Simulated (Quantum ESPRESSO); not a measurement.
# Cd K ELNES/XANES of CdH2O2 (C2) from DFT, part 2 of 2

What does one-electron theory with a core hole give for the Cd K edge of CdH2O2 (C2)?

Quantum ESPRESSO 7.5; X-ray absorption near-edge structure, plane-wave PAW LDA, one-electron final states by a Lanczos continued fraction.

So far. Step 8 (Spectrum with FCH, other settings, Cd atom 1): The first core-hole run, which has the sound setting, is the one that is kept. Step 11 (Spectrum with XCH, Cd atom 1): The scaled spectrum changes by 12 % r.m.s. A shift of -1.4 eV leaves 3 %. The highest intensity below 24 eV goes from 9.0 eV (1.47) to 7.5 eV (1.41).

## (12) The atom with a core hole

The transition-state run needs a data set with half a core electron removed.

Contents of Cd.lda-n-kjpaw-1shch.ld1.in:

```
&input
   title='Cd', zed=48., rel=1, iswitch=3, dft='PZ',
   config='1s1.5 2s2 2p6 3s2 3p6 3d10 4s2 4p6 5s2 5p0.5 4d10'
/
&inputp
   file_pseudopw='Cd.lda-n-kjpaw-1shch.UPF', author='',
   lpaw=.true.,
   pseudotype=3,
   lloc=-1,
   rcloc=2.4,
   which_augfun='PSQ',
   rmatch_augfun_nc=.true.,
   nlcc=.true.,
   new_core_ps=.true.,
   rcore=1.8,
   tm=.true.,
   zval=12.5,
   lgipaw_reconstruction=.true., use_paw_as_gipaw=.true.
/
6
5S  1  0  2.00  0.00  1.60  2.30  0.0
5S  1  0  0.00  6.00  1.60  2.30  0.0
5P  2  1  0.50  0.00  1.60  2.30  0.0
5P  2  1  0.00  8.00  1.60  2.30  0.0
4D  3  2  10.00  0.00  0.75  1.80  0.0
4D  3  2  0.00  4.30  0.75  1.80  0.0
```

The run is started by

```
$ ld1.x < Cd.lda-n-kjpaw-1shch.ld1.in > Cd.lda-n-kjpaw-1shch.ld1.out
```

Run time: 1.3 s. Hardware: 1 MPI rank of AMD EPYC 7R43, shared host; peak memory 0.13 GiB.

## (13) Supercell with HCH, Cd atom 1

The holes are 5.8 Å apart. Half a hole is Slater's transition state, a compromise that weakens the attraction.

Changed against the first core-hole run: core hole from full to half.

Contents of scf.in:

```
&control
   calculation='scf', prefix='x', pseudo_dir='../pp', outdir='tmp', tprnfor=.true.
/
&system
   ibrav=0, nat=15, ntyp=4, nbnd=43
   ecutwfc=47, ecutrho=560
   occupations='fixed'
   tot_charge=0.5
/
&electrons
   conv_thr=1.5e-07, electron_maxstep=120
   mixing_beta=0.5
/
ATOMIC_SPECIES
Cd0 1.0 Cd.lda-n-kjpaw-1shch.UPF
Cd 1.0 Cd.lda-n-kjpaw.UPF
O 1.0 O.lda-n-kjpaw.UPF
H 1.0 H.lda-n-kjpaw.UPF
CELL_PARAMETERS angstrom
  2.69023300 -1.76919100 4.78607400
  -0.42858600 3.53838200 4.78607400
  -3.11881900 -5.30757300 0.00000000
ATOMIC_POSITIONS crystal
Cd0  0.34094067 0.65905933 0.34094067
Cd   0.67427400 0.32572600 0.67427400
Cd   0.00760733 0.99239267 0.00760733
O    0.78145933 0.45448967 0.39467233
O    0.11479267 0.12115633 0.72800567
O    0.44812600 0.78782300 0.06133900
O    0.57070633 0.19334467 0.95749333
O    0.90403967 0.86001133 0.29082667
O    0.23737300 0.52667800 0.62416000
H    0.89047800 0.54000200 0.47544900
H    0.22381133 0.20666867 0.80878233
H    0.55714467 0.87333533 0.14211567
H    0.52179567 0.04772433 0.93682467
H    0.85512900 0.71439100 0.27015800
H    0.18846233 0.38105767 0.60349133
K_POINTS automatic
4 4 4 0 0 0
```

The run is started by

```
$ OMP_NUM_THREADS=1 mpirun --oversubscribe --bind-to none -np 4 pw.x -nk 4 -in scf.in > scf.out
```

Run time: 73 s. Hardware: 4 MPI ranks; peak memory 0.39 GiB.

Energy with the hole: -455304.111 eV, cores included.

## (14) Spectrum with HCH, Cd atom 1

Changed against the first core-hole run: core hole from full to half.

Contents of xspectra.in:

```
&input_xspectra
   calculation='xanes_dipole', edge='K'
   prefix='x', outdir='tmp', xiabs=1, xe0=4.3714
   xonly_plot=.false., x_save_file='xanes.sav'
   xniter=3000, xcheck_conv=20, xerror=0.005
   xcoordcrys=.false., xepsilon(1)=1, xepsilon(2)=0, xepsilon(3)=0
/
&plot
   xnepoint=501, xemin=-10, xemax=70, terminator=.true., cut_occ_states=.true.
   xgamma=0.4
/
&pseudos
   filecore='../Cd.wfc'
/
&cut_occ
   cut_desmooth=0.1, cut_stepl=0.05, cut_stepu=0.05, cut_ierror=1e-5
/
4 4 4 0 0 0
```

The run is started by

```
$ OMP_NUM_THREADS=1 mpirun --oversubscribe --bind-to none -np 4 xspectra.x -nk 4 -in xspectra.in > xspectra.out
```

Run time: 2.1 min. Hardware: 4 MPI ranks; peak memory 0.29 GiB; 8.4 min of CPU time.

```
E (eV)  first run  this run
  -2.0       0.25      0.23
  -1.0       0.30      0.27
   0.0       0.36      0.32
   1.0       0.45      0.39
   2.0       0.55      0.48
   3.0       0.69      0.59
   4.0       0.85      0.72
   5.0       1.02      0.87
   6.0       1.18      1.02
   7.0       1.33      1.18
   8.0       1.43      1.32
   9.0       1.47      1.43
  10.0       1.43      1.47
  11.0       1.34      1.43
  12.0       1.21      1.33
  13.0       1.09      1.21
  14.0       0.99      1.10
  15.0       0.93      1.03
  16.0       0.89      0.98
  17.0       0.86      0.95
  18.0       0.86      0.93
  19.0       0.86      0.93
  20.0       0.86      0.94
  21.0       0.87      0.95
  22.0       0.88      0.95
  23.0       0.87      0.95
  24.0       0.85      0.93
  25.0       0.83      0.91
  26.0       0.81      0.88
  27.0       0.79      0.86
  28.0       0.78      0.84
  29.0       0.77      0.82
  30.0       0.77      0.82
  31.0       0.78      0.82
  32.0       0.79      0.82
```

Against the first run the r.m.s. difference is 9 %. The highest intensity below 24 eV goes from 9.0 eV (1.47) to 10.0 eV (1.47).

## (15) Cell without a hole, the energy reference

The cell and mesh change for the next run, so it gets a reference energy of its own.

Contents of scf.in:

```
&control
   calculation='scf', prefix='x', pseudo_dir='../pp', outdir='tmp', tprnfor=.true.
/
&system
   ibrav=0, nat=5, ntyp=3, nbnd=17
   ecutwfc=47, ecutrho=560
   occupations='fixed'
/
&electrons
   conv_thr=5.0e-08, electron_maxstep=120
   mixing_beta=0.5
/
ATOMIC_SPECIES
Cd 1.0 Cd.lda-n-kjpaw.UPF
O 1.0 O.lda-n-kjpaw.UPF
H 1.0 H.lda-n-kjpaw.UPF
CELL_PARAMETERS angstrom
  0.00000000 -3.53838200 0.00000000
  -3.11881900 1.76919100 0.00000000
  0.42858600 0.00000000 -4.78607400
ATOMIC_POSITIONS crystal
Cd   0.02282200 0.00000000 0.00000000
O    0.33485500 0.61321300 0.76405100
O    0.72164200 0.38678700 0.23594900
H    0.41089600 0.58497100 0.56952000
H    0.82592500 0.41502900 0.43048000
K_POINTS automatic
6 6 4 0 0 0
```

The run is started by

```
$ OMP_NUM_THREADS=1 mpirun --oversubscribe --bind-to none -np 4 pw.x -nk 4 -in scf.in > scf.out
```

Elapsed: 11 s, on 4 MPI ranks; peak memory 0.16 GiB.

## (16) Cell with FCH, Cd atom 1

A smaller cell brings the holes closer; here they are 3.5 Å apart.

Changed against the first core-hole run: supercell atoms from 15 to 5.

Changes to scf.in since step 15:

```diff
@@ -7,2 +7,3 @@
    occupations='fixed'
+   tot_charge=1
 /
@@ -13,3 +14,3 @@
 ATOMIC_SPECIES
-Cd 1.0 Cd.lda-n-kjpaw.UPF
+Cd0 1.0 Cd.lda-n-kjpaw-1sch.UPF
 O 1.0 O.lda-n-kjpaw.UPF
@@ -21,3 +22,3 @@
 ATOMIC_POSITIONS crystal
-Cd   0.02282200 0.00000000 0.00000000
+Cd0  0.02282200 0.00000000 0.00000000
 O    0.33485500 0.61321300 0.76405100
```

Run time: 10 s. Hardware: 4 MPI ranks; peak memory 0.16 GiB; 39 s of CPU time.

## (17) Spectrum with FCH, Cd atom 1

Changed against the first core-hole run: supercell atoms from 15 to 5.

Changes to xspectra.in since step 14:

```diff
@@ -2,3 +2,3 @@
    calculation='xanes_dipole', edge='K'
-   prefix='x', outdir='tmp', xiabs=1, xe0=4.3714
+   prefix='x', outdir='tmp', xiabs=1, xe0=4.1202
    xonly_plot=.false., x_save_file='xanes.sav'
@@ -17,2 +17,2 @@
 /
-4 4 4 0 0 0
+6 6 4 0 0 0
```

The run is started by

```
$ OMP_NUM_THREADS=1 mpirun --oversubscribe --bind-to none -np 4 xspectra.x -nk 4 -in xspectra.in > xspectra.out
```

It took 53 s on 4 MPI ranks; peak memory 0.14 GiB; 3.5 min of CPU time.

These settings depart from the first run's and aren't meant as converged.

The scaled spectrum changes by 7 % r.m.s. The highest intensity below 24 eV goes from 9.0 eV (1.47) to 9.9 eV (1.52).

```
E (eV)  first run  this run
  -2.0       0.25      0.23
  -0.5       0.33      0.29
   1.0       0.45      0.38
   2.5       0.62      0.52
   4.0       0.85      0.72
   5.5       1.10      0.97
   7.0       1.33      1.23
   8.5       1.45      1.44
  10.0       1.43      1.52
  11.5       1.28      1.40
  13.0       1.09      1.19
  14.5       0.96      1.03
  16.0       0.89      0.94
  17.5       0.86      0.90
  19.0       0.86      0.89
  20.5       0.87      0.90
  22.0       0.88      0.91
  23.5       0.86      0.89
  25.0       0.83      0.86
  26.5       0.80      0.82
  28.0       0.78      0.79
  29.5       0.77      0.78
  31.0       0.78      0.78
```

## (18) Supercell with FCH, Cd atom 1

This attempt departs from the first core-hole run: limit of SCF steps to 4.

Contents of scf.in:

```
&control
   calculation='scf', prefix='x', pseudo_dir='../pp', outdir='tmp', tprnfor=.true.
/
&system
   ibrav=0, nat=15, ntyp=4, nbnd=43
   ecutwfc=47, ecutrho=560
   occupations='fixed'
   tot_charge=1
/
&electrons
   conv_thr=1.5e-07, electron_maxstep=4
   mixing_beta=0.5
/
ATOMIC_SPECIES
Cd0 1.0 Cd.lda-n-kjpaw-1sch.UPF
Cd 1.0 Cd.lda-n-kjpaw.UPF
O 1.0 O.lda-n-kjpaw.UPF
H 1.0 H.lda-n-kjpaw.UPF
CELL_PARAMETERS angstrom
  2.69023300 -1.76919100 4.78607400
  -0.42858600 3.53838200 4.78607400
  -3.11881900 -5.30757300 0.00000000
ATOMIC_POSITIONS crystal
Cd0  0.34094067 0.65905933 0.34094067
Cd   0.67427400 0.32572600 0.67427400
Cd   0.00760733 0.99239267 0.00760733
O    0.78145933 0.45448967 0.39467233
O    0.11479267 0.12115633 0.72800567
O    0.44812600 0.78782300 0.06133900
O    0.57070633 0.19334467 0.95749333
O    0.90403967 0.86001133 0.29082667
O    0.23737300 0.52667800 0.62416000
H    0.89047800 0.54000200 0.47544900
H    0.22381133 0.20666867 0.80878233
H    0.55714467 0.87333533 0.14211567
H    0.52179567 0.04772433 0.93682467
H    0.85512900 0.71439100 0.27015800
H    0.18846233 0.38105767 0.60349133
K_POINTS automatic
4 4 4 0 0 0
```

The run is started by

```
$ OMP_NUM_THREADS=1 mpirun --oversubscribe --bind-to none -np 4 pw.x -nk 4 -in scf.in > scf.out
```

Wall time 24 s (4 MPI ranks); peak memory 0.37 GiB.

The step limit was set too low: the run stopped before it met its threshold, however near it may have come, and gives no result to build on.

## (19) What the core hole does

Both curves are counted from their own zero, so only the shift of weight within the empty states shows.

```
E (eV)  no hole   FCH
  -2.0     0.21  0.25
  -1.0     0.24  0.30
   0.0     0.29  0.36
   1.0     0.34  0.45
   2.0     0.42  0.55
   3.0     0.51  0.69
   4.0     0.62  0.85
   5.0     0.74  1.02
   6.0     0.88  1.18
   7.0     1.04  1.33
   8.0     1.20  1.43
   9.0     1.34  1.47
  10.0     1.45  1.43
  11.0     1.48  1.34
  12.0     1.43  1.21
  13.0     1.33  1.09
  14.0     1.23  0.99
  15.0     1.14  0.93
  16.0     1.08  0.89
  17.0     1.04  0.86
  18.0     1.02  0.86
  19.0     1.02  0.86
  20.0     1.03  0.86
  21.0     1.04  0.87
  22.0     1.05  0.88
  23.0     1.05  0.87
  24.0     1.03  0.85
  25.0     1.01  0.83
  26.0     0.98  0.81
  27.0     0.95  0.79
  28.0     0.92  0.78
  29.0     0.90  0.77
  30.0     0.88  0.77
  31.0     0.87  0.78
  32.0     0.87  0.79
```

With each curve scaled to its own mean, the area from −2 to 6 eV with the hole is 4.9 against 3.7, and the centre of weight from −1 to 20 eV moves by -1.0 eV: the hole pulls the absorber's empty states down.

## (20) Runs not followed above

These runs aren't followed: redraws of a spectrum that repeat one shown, runs with a planted fault or a state judged unsound, or a program's part that gave no sound spectrum.

| program | step | status | elapsed |
| --- | --- | --- | --- |
| Quantum ESPRESSO | no core hole, redrawn | converged | 9.1 s |
| Quantum ESPRESSO | spectrum with FCH, redrawn | converged | 6 s |

## (21) Summary of results

```yaml
absorber_and_edge: Cd K, atom 1 of the ground-state input (counted from 1)
surroundings: 2 O at 2.31 Å, 2 O at 2.36 Å and 2 O at 2.39 Å (distorted octahedral, site symmetry 2)
highest_intensity_below_24_ev: 9.0 eV above the zero, height 1.47
```

In words: The Cd K edge of atom 1, with 2 O at 2.31 Å, 2 O at 2.36 Å and 2 O at 2.39 Å (distorted octahedral, site symmetry 2), has its highest intensity of the first 24 eV at 9.0 eV above the zero, 1.5 times the mean level of the first 20 eV (Lorentzian half width 3.64 eV (not a setting of the program: the run's 0.4 eV curve was folded afterwards with a further Lorentzian)). With each curve scaled to its own mean, the area from −2 to 6 eV with the hole is 4.9 against 3.7, and the centre of weight from −1 to 20 eV moves by -1.0 eV: the hole pulls the absorber's empty states down. Changing the core hole to XCH alters the shape by 12 % r.m.s., a modest effect on the whole. Changing the core hole from full to half alters the shape by 9 % r.m.s., a modest effect on the whole. A cell with holes 3.5 Å apart changes the curve by 7 % r.m.s. (2 % after the best shift). At the Cd K edge of atom 1 polarisation matters most near 10.3 eV, where the curves differ by 0.3 on this scale. The holes are only 5.8 Å apart, so the shape is probably not converged with cell size; no larger cell was run here. The structure is a computed Materials Project entry and may be a hypothetical form.

[Logs are printed without paths, hosts, clocks, repeated set-up lines and the standing remarks that a program may print on its own settings, such as how far it seeks lower states.]

[Hosts, paths, dates, database ids (printed as entryN), source tags and the programs' standing remarks are cut or masked in the printed files.]

[Lists of maxima count a maximum above −3 eV only where it reaches 4 % of the highest in the window and stands out from its surroundings by 2 % of it (1.5 % where it reaches 55 %); shoulders and weaker maxima are passed over, and of the rest the first, up to two pre-edge ones and the few strongest are named.]
